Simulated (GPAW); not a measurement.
# HfS2: convergence and level of theory in optics, part 2 of 2

Aim: to see which settings the spectrum of HfS2 depends on, and what each costs.

GPAW 26.7.0; DFT, LDA, plane-wave PAW (GPAW data sets), scalar-relativistic, RPA, optical limit.

So far, electronic dielectric constant ε∞, mean over x, y and z (by symmetry where fewer were run): step 4 (dielectric function, RPA) 7.68.

**8. Long-range kernel, α = 0.2 with scissors of 1.5 eV**

The long-range kernel −α/q² adds an attraction of electron and hole with one typed parameter; it suits continuum excitons, not bound series.

This step: DFT, LDA, plane-wave PAW (GPAW data sets), scalar-relativistic, linear-response TDDFT with the long-range kernel, α = 0.2, optical limit (GPAW 26.7.0).

Contents of df.py:

```python
from gpaw.response.df import DielectricFunction

df = DielectricFunction('full.gpw', frequencies={'type': 'nonlinear', 'domega0': 0.03, 'omega2': 8},
                        ecut=80,
                        eta=0.1,
                        nbands=46,
                        eshift=1.5,
                        txt='df.txt')
for direction in ['x']:
    df.get_dielectric_function(xc='LR0.2', direction=direction, filename=f'df_{direction}.csv')
```

On the command line:

```console
> OMP_NUM_THREADS=1 python df.py
```

Numbers of over 12 decimals in the logs are rounded to 6 here.

Log:

```text
Using integrator: PointIntegrator
NonLinearFrequencyDescriptor(from 0.000 to 92.916 eV, 534 points)
Nonperiodic BCs:  [False False False]
Using integrator: PointIntegrator
NonLinearFrequencyDescriptor(from 0.000 to 92.916 eV, 534 points)
Nonperiodic BCs:  [False False False]

Calculating chi0 body with:
    Ground state adapter containing:
    Number of spins: 1
    Number of kpoints: 1152
    Number of irreducible kpoints: 131
    Number of completely occupied states: 12
    Number of partially occupied states: 12

    Linear response parametrization:
    q_c: [0.0, 0.0, 0.0]
[...]
Calculating chi0 optical extensions with:
    Ground state adapter containing:
    Number of spins: 1
    Number of kpoints: 1152
    Number of irreducible kpoints: 131
    Number of completely occupied states: 12
    Number of partially occupied states: 12

    Linear response parametrization:
    Number of frequency points: 534
    Planewave cutoff: 80.0
    Number of bands: 46
    Number of planewaves: 111
    Broadening (eta): 0.1
Integrating chi0 head and wings.

Symmetries of q_c:
    Direct symmetries (Uq -> q): 12
    Indirect symmetries (TUq -> q): 0
In total 12 allowed symmetries.

131 groups of equivalent kpoints. 88.628472% reduction.

Integral kind: spectral function wings
```

Run time: 36 s. Hardware: 1 thread of Arm Neoverse V1, shared host; peak memory 0.53 GiB.

This step gave:

```
electronic dielectric constant ε∞ along x : 7.703
main peak of Im epsilon, first axis       : 3.892 eV
```

The runs together. The Im ε by photon energy; read off at these points:

| photon energy (eV) | base run | long-range kernel, α = 0.2 with scissors of 1.5 eV |
| --- | --- | --- |
| 0.00 | 0 | 0 |
| 0.50 | 0.0902 | 0.0284 |
| 1.00 | 0.239 | 0.0623 |
| 1.50 | 0.711 | 0.110 |
| 2.00 | 5.53 | 0.193 |
| 2.43 | 17.5 | 0.339 |
| 2.50 | 16.6 | 0.378 |
| 3.00 | 11.3 | 1.08 |
| 3.50 | 3.07 | 9.42 |
| 3.89 | 3.37 | 21.5 |
| 4.00 | 3.25 | 17.5 |
| 4.50 | 4.59 | 11.5 |
| 5.00 | 4.92 | 3.07 |
| 5.50 | 7.15 | 3.51 |
| 6.00 | 7.82 | 5.12 |
| 6.12 | 8.12 | 4.72 |
| 6.50 | 7.22 | 5.68 |
| 7.00 | 6.80 | 7.83 |
| 7.50 | 5.02 | 8.37 |
| 8.00 | 4.59 | 7.08 |
| 8.50 | 4.20 | 6.41 |
| 9.00 | 3.38 | 4.68 |
| 9.50 | 3.36 | 4.36 |
| 10.00 | 3.11 | 3.92 |
| 10.50 | 2.21 | 3.18 |
| 11.00 | 1.42 | 3.17 |
| 11.50 | 1.20 | 2.88 |
| 12.00 | 1.17 | 2.06 |
| 12.50 | 1.27 | 1.33 |
| 13.00 | 1.32 | 1.16 |
| 13.50 | 1.37 | 1.14 |
| 14.00 | 1.34 | 1.25 |
| 14.50 | 1.18 | 1.30 |
| 15.00 | 1.19 | 1.35 |
| 15.50 | 1.14 | 1.31 |
| 16.00 | 0.978 | 1.16 |
| 16.50 | 0.853 | 1.17 |
| 17.00 | 0.706 | 1.12 |
| 17.50 | 0.714 | 0.966 |
| 18.00 | 0.641 | 0.841 |
| 18.50 | 0.527 | 0.698 |
| 19.00 | 0.479 | 0.707 |
| 19.50 | 0.472 | 0.640 |

ε∞ along x goes from 9.37 to 7.70 and the main peak goes from 2.45 to 3.89 eV, at about the same cost with the bands' step included (this step alone took 36 s, against 36 s). Kernel and scissors change together here, so their effects are mixed. The two runs hold different numbers of directions, so their times don't compare closely.

**9. Bootstrap kernel with scissors of 0.5 eV**

A long-range kernel whose strength is iterated with ε.

This step: DFT, LDA, plane-wave PAW (GPAW data sets), scalar-relativistic, linear-response TDDFT with the bootstrap kernel, optical limit (GPAW 26.7.0).

Contents of df.py:

```python
from gpaw.response.df import DielectricFunction

df = DielectricFunction('full.gpw', frequencies={'type': 'nonlinear', 'domega0': 0.03, 'omega2': 8},
                        ecut=80,
                        eta=0.1,
                        nbands=46,
                        eshift=0.5,
                        txt='df.txt')
for direction in ['x']:
    df.get_dielectric_function(xc='Bootstrap', direction=direction, filename=f'df_{direction}.csv')
```

On the command line:

```console
> OMP_NUM_THREADS=1 python df.py
```

Log:

```text
Using integrator: PointIntegrator
NonLinearFrequencyDescriptor(from 0.000 to 92.916 eV, 534 points)
Nonperiodic BCs:  [False False False]
Using integrator: PointIntegrator
NonLinearFrequencyDescriptor(from 0.000 to 92.916 eV, 534 points)
Nonperiodic BCs:  [False False False]

Calculating chi0 body with:
    Ground state adapter containing:
    Number of spins: 1
    Number of kpoints: 1152
    Number of irreducible kpoints: 131
    Number of completely occupied states: 12
    Number of partially occupied states: 12

    Linear response parametrization:
    q_c: [0.0, 0.0, 0.0]
[...]
Calculating chi0 optical extensions with:
    Ground state adapter containing:
    Number of spins: 1
    Number of kpoints: 1152
    Number of irreducible kpoints: 131
    Number of completely occupied states: 12
    Number of partially occupied states: 12

    Linear response parametrization:
    Number of frequency points: 534
    Planewave cutoff: 80.0
    Number of bands: 46
    Number of planewaves: 111
    Broadening (eta): 0.1
Integrating chi0 head and wings.

Symmetries of q_c:
    Direct symmetries (Uq -> q): 12
    Indirect symmetries (TUq -> q): 0
In total 12 allowed symmetries.

131 groups of equivalent kpoints. 88.628472% reduction.

Integral kind: spectral function wings
```

Elapsed: 35 s, on 1 thread; peak memory 0.53 GiB.

This step gave:

```
electronic dielectric constant ε∞ along x : 9.186
main peak of Im epsilon, first axis       : 2.904 eV
```

The runs together. The Im ε by photon energy; read off at these points:

| photon energy (eV) | base run | bootstrap kernel with scissors of 0.5 eV |
| --- | --- | --- |
| 0.00 | 0 | 0 |
| 0.50 | 0.0902 | 0.0644 |
| 1.00 | 0.239 | 0.155 |
| 1.50 | 0.711 | 0.338 |
| 2.00 | 5.53 | 1.000 |
| 2.43 | 17.5 | 7.41 |
| 2.50 | 16.6 | 8.56 |
| 2.90 | 10.8 | 21.0 |
| 3.00 | 11.3 | 17.6 |
| 3.50 | 3.07 | 11.6 |
| 4.00 | 3.25 | 3.07 |
| 4.50 | 4.59 | 3.48 |
| 5.00 | 4.92 | 5.05 |
| 5.50 | 7.15 | 5.55 |
| 6.00 | 7.82 | 7.75 |
| 6.12 | 8.12 | 7.45 |
| 6.50 | 7.22 | 8.32 |
| 7.00 | 6.80 | 7.12 |
| 7.50 | 5.02 | 6.48 |
| 8.00 | 4.59 | 4.75 |
| 8.50 | 4.20 | 4.41 |
| 9.00 | 3.38 | 3.97 |
| 9.50 | 3.36 | 3.22 |
| 10.00 | 3.11 | 3.20 |
| 10.50 | 2.21 | 2.93 |
| 11.00 | 1.42 | 2.08 |
| 11.50 | 1.20 | 1.35 |
| 12.00 | 1.17 | 1.16 |
| 12.50 | 1.27 | 1.14 |
| 13.00 | 1.32 | 1.24 |
| 13.50 | 1.37 | 1.30 |
| 14.00 | 1.34 | 1.35 |
| 14.50 | 1.18 | 1.32 |
| 15.00 | 1.19 | 1.15 |
| 15.50 | 1.14 | 1.17 |
| 16.00 | 0.978 | 1.11 |
| 16.50 | 0.853 | 0.957 |
| 17.00 | 0.706 | 0.836 |
| 17.50 | 0.714 | 0.692 |
| 18.00 | 0.641 | 0.700 |
| 18.50 | 0.527 | 0.631 |
| 19.00 | 0.479 | 0.519 |
| 19.50 | 0.472 | 0.473 |

ε∞ along x goes from 9.37 to 9.19 and the main peak goes from 2.45 to 2.90 eV, at about the same cost with the bands' step included (this step alone took 35 s, against 36 s). Kernel and scissors change together here, so their effects are mixed. The two runs hold different numbers of directions, so their times don't compare closely.

**10. Cost and result**

Missteps, static runs and runs along another axis are left out of this table.

Times include the step that made the bands; memory is that of the last step alone.

Times are for 1 thread of Arm Neoverse V1, shared host. The series side by side:

| no. | run | electronic dielectric constant ε∞ along x | time | memory (GiB) |
| --- | --- | --- | --- | --- |
| 1 | dielectric function, RPA | 9.370 | 4 min | 0.53 |
| 2 | fewer bands | 9.243 | 3.7 min | 0.52 |
| 3 | broadening, 0.02 eV (k not converged) | 9.378 | 4 min | 0.53 |
| 4 | long-range kernel, α = 0.2 with scissors of 1.5 eV | 7.703 | 4 min | 0.53 |
| 5 | bootstrap kernel with scissors of 0.5 eV | 9.186 | 4 min | 0.53 |

**11. Outcome**

```json
{"electronic dielectric constant ε∞, mean over x, y and z (by symmetry where fewer were run) (RPA)": "7.68", "main peak of Im epsilon, first axis": "2.45 eV"}
```

What this shows: ε∞, missteps apart, moves most in “long-range kernel, α = 0.2 with scissors of 1.5 eV, E ∥ x” (-18 %), “bootstrap kernel with scissors of 0.5 eV, E ∥ x” (-2 %) and “fewer bands, E ∥ x” (-1 %). It changes by under 1 % in “broadening, 0.02 eV, E ∥ x”. On the mesh the gap is 1.04 eV and the least direct gap 1.78 eV, so on this mesh the band edges lie at different points. Across the runs of step 10 the electronic dielectric constant ε∞ along x runs from 7.70 (long-range kernel, α = 0.2 with scissors of 1.5 eV) to 9.38 (broadening, 0.02 eV (k not converged)). In the base spectrum excitons and phonon-assisted transitions are missing; LDA gaps are as a rule too small, which pulls the onset down and ε∞ up. Long-range and bootstrap kernels model the attraction of electron and hole only roughly. Spin-orbit coupling is left out although heavy atoms are present. The sum runs over mesh points, so small or evenly spaced maxima can still be ripples of the mesh. In this version of GPAW the matrix elements of the optical limit are incomplete, which can lower ε − 1 by up to a tenth where first-row anions or d states rule, and shift it by more in d metals.

[Machine, clock and banner lines and Python warnings are left out of the logs.]

[Logs are printed without paths, hosts, clocks, repeated set-up lines and the standing remarks that a program may print on its own settings, such as how far it seeks lower states.]

[Hosts, paths, dates, database ids (printed as entryN), source tags and the programs' standing remarks are cut or masked in the printed files.]
